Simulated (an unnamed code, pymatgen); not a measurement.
# ThS: relaxed cells against the measured structure

The experiment: a structure determination of ThS (Journal of Nuclear Materials 39 303 1971; from the Crystallography Open Database) gives coordinates of symmetry Fm-3m and, in the standard setting, a = 5.6710 Å; the temperature isn't stated. Of 1 other database entry left by a screen for date, conditions and known doubts (one for each paper, copies merged, outliers from papers on other subjects dropped), 1 agrees within 0.3 % on the edges; its volume differs by +0.6 %. The calculations give a static lattice, without the thermal and zero-point expansion that the measured cell holds, so a cell somewhat smaller than measured can be the better one. How near does each level of theory come, and at what cost?

Program: the unnamed code. Level of theory: plane-wave DFT, scalar-relativistic, without spin-orbit coupling; levels PBEsol, r2SCAN and r2SCAN+rVV10, program as each step says. Results are calculated unless marked as measured.

## Step 1: The structure

Symmetry: Fm-3m, No. 225, cubic system. Conventional cell: a = 5.671 Å, b = 5.671 Å, c = 5.671 Å, α = 90.00°, β = 90.00°, γ = 90.00°. Nearest to Th lie 6 S at 2.84 Å. Nearest to S lie 6 Th at 2.84 Å. Farther neighbours and most contacts between anions are not listed.

Structure file:

```cif
data_structure
_symmetry_space_group_name_H-M 'P 1'
_symmetry_Int_Tables_number 1
_cell_length_a 4.0100
_cell_length_b 4.0100
_cell_length_c 4.0100
_cell_angle_alpha 60.000
_cell_angle_beta 60.000
_cell_angle_gamma 60.000
_cell_volume 45.60
loop_
_atom_site_label
_atom_site_type_symbol
_atom_site_fract_x
_atom_site_fract_y
_atom_site_fract_z
_atom_site_occupancy
Th1 Th 0.50000 0.50000 0.50000 1
S2 S 0.00000 0.00000 0.00000 1
```

## Step 2: PBEsol, the base run

The work starts with PBEsol at the base settings of this series. The cutoff is 420 eV.

input.yaml reads:

```yaml
crystal:
  lattice:
    - [0.0, 2.8355, 2.8355]
    - [2.8355, 0.0, 2.8355]
    - [2.8355, 2.8355, 0.0]
  atoms:
    - { symbol: Th, position: [0.5, 0.5, 0.5] }
    - { symbol: S, position: [0.0, 0.0, 0.0] }
kpoints:
  mp_grid: { grid: [8, 8, 8] }
scf:
  occupations: { method: fermi_dirac, width: 0.05 }
hamiltonian:
  xc: pbesol
  pseudopotentials: { kind: paw, paw: { folder: soft_1 }, xc_functional: pbe }
relax:
  f_tol: 0.01
  max_steps: 60
  cell: { stress_tol: 0.02 }
output:
  forces: true
  stress: true
  write_density: true
  write_potential: true
  elf: true
  volumetric_format: npy
```

Started as:

```console
$ dft run input.yaml --threads 2 --pin off --max-ram 4096MiB --backend cpu --events-out ev --progress --plain --runs-dir out
```

Numbers of over 12 decimals in the logs are rounded to 6 here.

Output:

```text
Engine: dft, x86_64-unknown-linux-gnu
Pseudopotentials: kind: paw
Pseudopotential: Th, paw, valence charge 12, recommended cutoff 420 eV (normal), soft_1/Th.paw
Pseudopotential: S, paw, valence charge 6, recommended cutoff 420 eV (normal), soft_1/S.paw
Functional definition: PBEsol
  exchange = pbesol_x
  correlation = pbesol_c
Crystal: 2 atoms, lattice volume = 45.595 Å³
Basis set: ecut = 420 eV, 893 PW (Γ), exchange–correlation on 54×54×54 points (8 copies of the dense FFT grid, shifted against one another)
Bands: 13, of which v1, the nominal top of the filled ones, is band 9 counted from 1 (8 counted from 0)
Symmetry: 48 space group operations
Space group: Fm-3m (ITA 225), of the structure as read, at distance tolerance 3.6e-5 Å
k-points: 29 of 512
Non-local potential: Th, projectors of the file, l = 0: 3, l = 1: 2, l = 2: 2, l = 3: 3
Non-local potential: S, projectors of the file, l = 0: 2, l = 1: 2, l = 2: 1
PAW form: soft (Blöchl's): semilocal exchange-correlation on the pseudo side does not see the compensation charge
PAW frozen core: Th, regenerated for the run's functional, and the local potential with it (the file was generated under x = pbe(κ = 0.804, μ = 0.219515), c = pbe(β = 0.066725))
PAW frozen core: S, regenerated for the run's functional, and the local potential with it (the file was generated under x = pbe(κ = 0.804, μ = 0.219515), c = pbe(β = 0.066725))
PAW one-centre angular grid: Th, 590 points (default); XC on 64 Gauss nodes
PAW one-centre angular grid: S, 110 points (default); XC on 64 Gauss nodes
Initial density: superposition of atomic densities (chi_scale 0.1, normalization cell, long waves kept (reshape's long-wave potential 0.00 eV rms))
Initial wavefunctions: pseudopotential atomic-orbital guess
Functional: x = pbesol(κ = 0.804, μ = 0.123457), c = pbesol(β = 0.046)
SCF iter   1: F=—  HF=-13950.546255 eV  |F-HF|=—  |Δ(HF+E_count)|=         —  Δρ=2.45e-2  dr2=3.52e-1  ethr=3.10e-3  ⟨swp⟩=5.6  Hψ=2117  notcnv=0
preconditioner: auto → Kerker (q_TF=auto, 2.337 Å⁻¹)  [metal: Δε(μ)=0.031 eV  Ē_g=11.616 eV  σ=0.050 eV  W_gap=0.15  n_scr=14 (ndim 8)  ℏωp=22.0 eV  f_vac=0.000  D(μ)=2.19/eV (n_scr^D=14)]
SCF iter   2: F=—  HF=-13950.463429 eV  |F-HF|=—  |Δ(HF+E_count)|=   8.28e-2  Δρ=1.07e-2  dr2=4.96e-2  ethr=1.95e-3  ⟨swp⟩=2.6  Hψ=787  notcnv=0
SCF iter   3: F=—  HF=-13950.450755 eV  |F-HF|=—  |Δ(HF+E_count)|=   1.27e-2  Δρ=2.59e-3  dr2=1.68e-3  ethr=2.76e-4  ⟨swp⟩=2.5  Hψ=663  notcnv=0
SCF iter   4: F=—  HF=-13950.450486 eV  |F-HF|=—  |Δ(HF+E_count)|=   2.69e-4  Δρ=3.12e-4  dr2=6.26e-5  ethr=9.32e-6  ⟨swp⟩=2.5  Hψ=547  notcnv=0
SCF iter   5: F=—  HF=-13950.450474 eV  |F-HF|=—  |Δ(HF+E_count)|=   1.13e-5  Δρ=7.16e-5  dr2=2.81e-6  ethr=3.48e-7  ⟨swp⟩=2.5  Hψ=596  notcnv=0
SCF iter   6: F=-13950.450474 eV  HF=-13950.450474 eV  |F-HF|=1.37e-8  |Δ(HF+E_count)|=   3.83e-7  Δρ=1.55e-5  dr2=7.99e-8  ethr=5.56e-10  ⟨swp⟩=7.8  Hψ=2772  notcnv=0
SCF 1 converged in 6 iterations: F = -13950.450474 eV  dr2 = 7.99e-8
  greatest PAW one-centre occupation: 0.978 electrons in one spin orbital (limit 2), on the Th atom at site 0 (counted from 0), in its partial waves of l = 0
relax step   1: F+E_penalty+E_count = -13950.45047401 eV  Δ(F+E_penalty+E_count) = +0.000e0 eV  max|allowed force component| = 1.722e-29 eV/Å  Δτ_max = 0.0000 Å  P = -1.049 GPa  Ω = 45.595 Å³  (6 SCF iters, dr2 threshold 1.00e-7 eV, accepted)
[...]
relax step   2: F+E_penalty+E_count = -13950.44474196 eV  Δ(F+E_penalty+E_count) = +5.732e-3 eV  max|allowed force component| = 2.843e-30 eV/Å  Δτ_max = 0.0000 Å  P = +2.656 GPa  Ω = 44.352 Å³  energy of the carried Pulay correction = +1.417e-4 eV  (5 SCF iters, dr2 threshold 2.00e-7 eV, rejected (line search))
[...]
relax step   3: F+E_penalty+E_count = -13950.45173754 eV  Δ(F+E_penalty+E_count) = -1.264e-3 eV  max|allowed force component| = 3.616e-30 eV/Å  Δτ_max = 0.0000 Å  P = -0.036 GPa  Ω = 45.236 Å³  energy of the carried Pulay correction = +4.050e-5 eV  (8 SCF iters, accepted)
[...]
relax step   4: F+E_penalty+E_count = -13950.45174033 eV  Δ(F+E_penalty+E_count) = -2.788e-6 eV  max|allowed force component| = 2.136e-30 eV/Å  Δτ_max = 0.0000 Å  P = -0.000 GPa  Ω = 45.224 Å³  energy of the carried Pulay correction = +4.190e-5 eV  (3 SCF iters, dr2 threshold 3.23e-9 eV, accepted)
[...]
relax step   5: F+E_penalty+E_count = -13950.45170446 eV  Δ(F+E_penalty+E_count) = +3.587e-5 eV  max|allowed force component| = 4.437e-30 eV/Å  Δτ_max = 0.0000 Å  P = -0.000 GPa  Ω = 45.224 Å³  stress off target by 2.76e-4 GPa  SCF on the basis re-selected at this cell (its energy is not comparable with the rows above)  (5 SCF iters)
basis re-selected at this cell: Δ(F+E_penalty+E_count) = +3.587e-5 eV, ΔP = +0.000 GPa vs the last step (what re-selecting the basis moved, of the pressure what is left beyond the Pulay correction that the steps carried, after the strain that the cell walked since its last selection, with what the two solves' SCF thresholds leave and, on support functions, any second-order correction that the steps lacked; it is no m [...]
SCF converged after 5 iterations
Free energy (F): -13950.451704 eV
Harris-Foulkes:  -13950.451704 eV  (|F-HF|=5.46e-12)
Internal energy: -13950.435708 eV  (E = F + TS)
E sigma→0 (E₀):  -13950.443706 eV
Entropy (-TS):   -0.015996 eV (-7.998 meV/atom)
Fermi energy:    15.207900 eV
--- Per-component energies (eV) ---
  E_band       = 25.818561
  E_kinetic    = 332.751277
  E_local      = -369.878546  (includes V_loc(G=0)·N_el)
  E_nonlocal   = 186.864855
  E_hartree    = 99.647909
  E_xc         = -683.215056
  E_vxc        = -263.910168  (∫ρ·V_xc dr)
  E_paw        = -12266.419989  (= ΣΔE_a)
  E_vpaw       = -59.304665  (= ΣTr[D̂ρ^β])
  E_aug_tail   = 0.000000  (compensation charges beyond the density's cutoff)
  E_ewald      = -1250.385215
  E_core_change = 0.199056  (= ΣΔE_core)
  E_smearing   = -0.015996  (= −TS)
  E_closure    = 0.000000  (closes the sum)
  Σ components = -13950.451704   (vs F -13950.451704, Δ=0.00e0)
--- Forces (eV/Å), atoms counted from 1 ---
  atom   1  Th     0.00000000    -0.00000000    -0.00000000
  atom   2  S      0.00000000    -0.00000000    -0.00000000
  max |Σ_I F_I| component: 9.01e-30 eV/Å
--- Stress (GPa, compression-positive) ---
       -0.000276      -0.000000      -0.000000
       -0.000000      -0.000276       0.000000
       -0.000000      -0.000000      -0.000276
  P = ⅓ Tr σ = -0.0003 GPa (-0.003 kbar)
--- Band table (eV; the first three rows and the last of 29) ---
  k-point 0: bands = [... 5 lower, 11.0934, 11.0934, 11.0934, 14.6445, 14.6445, 14.6445, 15.8958, 15.8958]
  k-point 1: bands = [... 5 lower, 10.4970, 10.7619, 10.7619, 14.4522, 14.8729, 14.8729, 16.3125, 16.3125]
  k-point 2: bands = [... 5 lower, 9.3944, 10.1390, 10.1390, 14.5451, 15.4585, 15.4585, 16.9459, 16.9459]
  k-point 28: bands = [... 5 lower, 9.4064, 11.1607, 11.1607, 14.7887, 14.7887, 17.0568, 17.0568, 17.1689]
--- Relaxed structure (4 steps of the walk, 3 accepted, 1 SCFs on fresh bases) ---
  F+E_penalty+E_count = -13950.45170446 eV   max|allowed force component| = 4.437e-30 eV/Å   (the final SCF, on the basis selected at the relaxed cell)
  cell:  # Å, volume = 45.2240 Å³
    - [0, 2.827785, 2.827785]
    - [2.827785, 0, 2.827785]
    - [2.827785, 2.827785, 0]
  atoms:
    - { symbol: Th, position: [0.5, 0.5, 0.5] }
    - { symbol: S, position: [0, 0, 0] }
```

The job ended after 2.5 s (2 threads of Intel Xeon Platinum 8488C (Sapphire Rapids), shared host; peak memory 0.39 GiB).

The PAW files were generated with PBE; the program regenerates their frozen core and local potential for this functional.

Relaxation path:

```tsv
step	energy less that of the first step (eV)	largest force component (eV/Å)	pressure (GPa)	volume (Å³)
1	0.0000	0.0000	-1.05	45.60
2	0.0057	0.0000	2.66	44.35
3	-0.0013	0.0000	-0.04	45.24
4	-0.0013	0.0000	0.00	45.22
5*	-0.0012	0.0000	0.00	45.22
```

Relaxation steps marked * repeat the geometry before them on a plane-wave basis chosen anew for their cell, so energy and pressure can jump there. Relaxation step 2 was tried and not accepted.

The run keeps the 48 symmetry operations that it works with, so distortions that break them were not tested.

```tsv
conventional cell, symmetrised	before	after	change
a (Å)	5.671	5.656	-0.3 %
b (Å)	5.671	5.656	-0.3 %
c (Å)	5.671	5.656	-0.3 %
volume (Å³/atom)	22.80	22.61	-0.8 %
```

The relaxed structure:

```
Th S
1.0
     0.00000    2.82779    2.82779
     2.82779    0.00000    2.82779
     2.82779    2.82779    0.00000
Th S
1 1
Direct
  0.50000 0.50000 0.50000
  0.00000 0.00000 0.00000
```

Conventional cell: a = 5.6556 Å (-0.27 %); volume 22.612 Å³ an atom.

PBEsol: volume error -0.8 %.

Electrostatic potential energy in the ac plane of the conventional cell at fractional y = 0.000, with atoms of Th and S within 0.2 Å of it. With pseudopotentials it is smooth inside the atoms' cores, unlike the true potential.

Ten even steps from '0' (-62 eV) to '9' (15 eV), each cell a mean:
```
4479861000489854
5699974113689985
8999997667899998
9999999889999999
7899999999999988
3579999778999864
0158996445899730
0037985454798610
0048985444798610
1368998556999741
6789999889999976
8999999999999998
9999998878999999
7899986435799997
4589973001589964
5479861000379854
```
Columns run along a (5.7 Å; values clipped at the 3rd and 97th percentile), rows up along c (5.7 Å), edges of the conventional cell, whose origin can differ from the input's. Atoms in or near the plane, at fractional coordinates: Th at (0.50, 0.00), Th at (0.00, 0.50), S at (0.00, 0.00), S at (0.50, 0.50).

Valence density in the ac plane of the conventional cell at fractional y = 0.000, with atoms of Th and S within 0.2 Å of it. It is the smooth field of the valence electrons, not physical close to the nuclei.

Ten even steps from '_' (0.1 e/Å³) to '@' (1.5 e/Å³), each cell a mean:
```
--**++::..++@@##++@@%%::..--**++
**++--..__--##@@@@@@++..__::==**
--::..____..--++**==..______::--
....__________......__________..
--::________..::::..________..::
%%##--____..--++++==::____..++%%
%%@@##::..::++******==....==@@@@
==%%%%--..--**--..**++::..**@@++
++@@%%::..--**++--**++::..++@@##
@@@@++..__::==****++--..__--##@@
**==..______::----::..____..--++
....__________......__________..
::..________..::--::________..::
++==::____..++%%%%##--____..--++
****==....==@@@@%%@@##::..::++**
..**++::..**@@++==%%%%--..--**--
```
Columns run along a (5.7 Å), rows up along c (5.7 Å), edges of the conventional cell, whose origin can differ from the input's. Atoms in or near the plane, at fractional coordinates: Th at (0.50, 0.00), Th at (0.00, 0.50), S at (0.00, 0.00), S at (0.50, 0.50).

## Step 3: r2SCAN

One rung up, r2SCAN tells covalent, metallic and weak bonds apart. The cutoff is 500 eV.

input.yaml, the sections that differ from step 2:

```yaml
hamiltonian:
  xc: r2scan
  pseudopotentials: { kind: paw, paw: { folder: soft_1 } }
output:
  forces: true
  stress: true
# crystal, kpoints, scf, relax: as in step 2
```

Output:

```text
[...]
Crystal: 2 atoms, lattice volume = 45.595 Å³
Basis set: ecut = 500 eV, 1139 PW (Γ), exchange–correlation on 120×120×120 points (64 copies of the dense FFT grid, shifted against one another)
Bands: 13, of which v1, the nominal top of the filled ones, is band 9 counted from 1 (8 counted from 0)
Symmetry: 48 space group operations
[...]
k-points: 29 of 512
[...]
-0.000000      -0.016577      -0.000000
       -0.000000       0.000000      -0.016577
  P = ⅓ Tr σ = -0.0166 GPa (-0.166 kbar)
--- Relaxed structure (4 steps of the walk, 3 accepted, 1 SCFs on fresh bases) ---
[...]
cell:  # Å, volume = 46.9102 Å³
    - [0, 2.862503, 2.862503]
    - [2.862503, 0, 2.862503]
    - [2.862503, 2.862503, 0]
  atoms:
    - { symbol: Th, position: [0.500000, 0.500000, 0.500000] }
    - { symbol: S, position: [0, 0, 0] }
[key lines of the parts left out:]
SCF converged after 6 iterations
Free energy (F): -14159.527614 eV
Fermi energy:    15.014261 eV
```

Wall time 5.2 s (2 threads); peak memory 0.52 GiB; 9.8 s of CPU time.

The PAW files were generated with PBE; the program regenerates their frozen core for this functional.

Conventional cell: a = 5.7250 Å (+0.95 %); volume 23.455 Å³ an atom.

r2SCAN: volume error +2.9 %, against -0.8 % for PBEsol; the edges move by 1.23 % at most.

## Step 4: PBEsol, fixed cell

Holding the measured cell shows how hard the functional pushes on it.

input.yaml, the sections that differ from step 3:

```yaml
hamiltonian:
  xc: pbesol
  pseudopotentials: { kind: paw, paw: { folder: soft_1 }, xc_functional: pbe }
relax:
  f_tol: 0.01
  max_steps: 60
# crystal, kpoints, scf, output: as in step 3
```

Output:

```text
[...]
-1.048731       0.000000      -0.000000
        0.000000      -1.048731       0.000000
        0.000000      -0.000000      -1.048731
  P = ⅓ Tr σ = -1.0487 GPa (-10.487 kbar)
--- Relaxed structure (1 steps of the walk, 1 accepted, 0 SCFs on fresh bases) ---
  F+E_penalty+E_count = -13950.45047401 eV   max|allowed force component| = 1.880e-29 eV/Å
  atoms:
    - { symbol: Th, position: [0.500000, 0.500000, 0.500000] }
    - { symbol: S, position: [0.0, 0.0, 0.0] }
[key lines of the parts left out:]
SCF converged after 6 iterations
Free energy (F): -13950.450474 eV
Fermi energy:    15.079080 eV
```

The job ended after 0.63 s (2 threads; peak memory 0.39 GiB; 1.1 s of CPU time).

Fixed cell: the pressure is -1.0 GPa, so this level wants a smaller cell.

## Step 5: r2SCAN+rVV10

A dispersion term is added to r2SCAN, to see how much it pulls the cell in. rVV10 is a nonlocal functional of the density, not a sum over atom pairs. The cutoff is 500 eV.

input.yaml, the sections that differ from step 4:

```yaml
hamiltonian:
  xc: r2scan
  pseudopotentials: { kind: paw, paw: { folder: soft_1 } }
  dispersion: rvv10
relax:
  f_tol: 0.01
  max_steps: 60
  cell: { stress_tol: 0.02 }
# crystal, kpoints, scf, output: as in step 4
```

Output:

```text
[...]
Crystal: 2 atoms, lattice volume = 45.595 Å³
Basis set: ecut = 500 eV, 1139 PW (Γ), exchange–correlation on 144×144×144 points (64 copies of the dense FFT grid, shifted against one another)
Bands: 13, of which v1, the nominal top of the filled ones, is band 9 counted from 1 (8 counted from 0)
Symmetry: 48 space group operations
[...]
k-points: 29 of 512
[...]
-0.000000      -0.003751      -0.000000
       -0.000000      -0.000000      -0.003751
  P = ⅓ Tr σ = -0.0038 GPa (-0.038 kbar)
--- Relaxed structure (4 steps of the walk, 3 accepted, 1 SCFs on fresh bases) ---
[...]
cell:  # Å, volume = 46.4634 Å³
    - [0, 2.853384, 2.853384]
    - [2.853384, 0, 2.853384]
    - [2.853384, 2.853384, 0]
  atoms:
    - { symbol: Th, position: [0.500000, 0.500000, 0.500000] }
    - { symbol: S, position: [0, 0, 0] }
[key lines of the parts left out:]
SCF converged after 6 iterations
Free energy (F): -14155.564787 eV
Fermi energy:    15.135148 eV
```

The job ended after 12 s (2 threads; peak memory 0.62 GiB).

Conventional cell: a = 5.7068 Å (+0.63 %); volume 23.232 Å³ an atom.

r2SCAN+rVV10: volume error +1.9 %, against +2.9 % for r2SCAN; the edges move by 0.32 % at most.

## Step 6: All runs together

```tsv
run	Δa (%)	ΔV (%)	wall time
PBEsol	-0.27	-0.8	2.5 s
r2SCAN	+0.95	+2.9	5.2 s
r2SCAN+rVV10	+0.63	+1.9	12 s
```

The unnamed code times are on 2 threads of Intel Xeon Platinum 8488C (Sapphire Rapids), shared host.

## Step 7: What came out

| Property | Result |
| --- | --- |
| measured volume | 22.798 Å³ an atom |
| range over the levels shown, base settings | -0.8 to +2.9 % |
| a, PBEsol | 5.6556 Å (measured 5.6710 Å) |

What this shows: Among the levels shown here at base settings, nearest the measured volume is PBEsol (-0.8 %) and furthest r2SCAN (+2.9 %). Thermal and zero-point motion add to the measured volume, from a few tenths of a percent in stiff or open networks to a few percent in soft salts, soft metals and crystals of the lightest elements, and a static lattice lacks it, so the fair target lies somewhat below the measured value, by an amount that wasn't calculated. The other entries differ from the reference by up to 0.6 % in volume. The order among levels that lie close together is therefore not settled, and convergence was looked at for the base level at most. Dispersion changes the volume by -1.0 points in r2SCAN+rVV10. No denser mesh or higher cutoff was run at the base level, so convergence in that isn't shown. No run shown here has spin-orbit coupling, which can matter for elements this heavy. Among the unnamed-code levels shown, wall times run from 2.5 s (PBEsol) to 12 s (r2SCAN+rVV10); they depend on the number of relaxation steps and on a shared host as well as on the functional. The series held 1 more run that this account leaves out. A further level at base settings is among them, so «nearest», «furthest» and the ranges hold for the levels shown alone.

[Logs are printed without paths, hosts, clocks, repeated set-up lines and the standing remarks that a program may print on its own settings, such as how far it seeks lower states.]

[Hosts, paths, dates, database ids (printed as entryN), source tags and the programs' standing remarks are cut or masked in the printed files.]

[Quantum ESPRESSO's closing line is left out.]
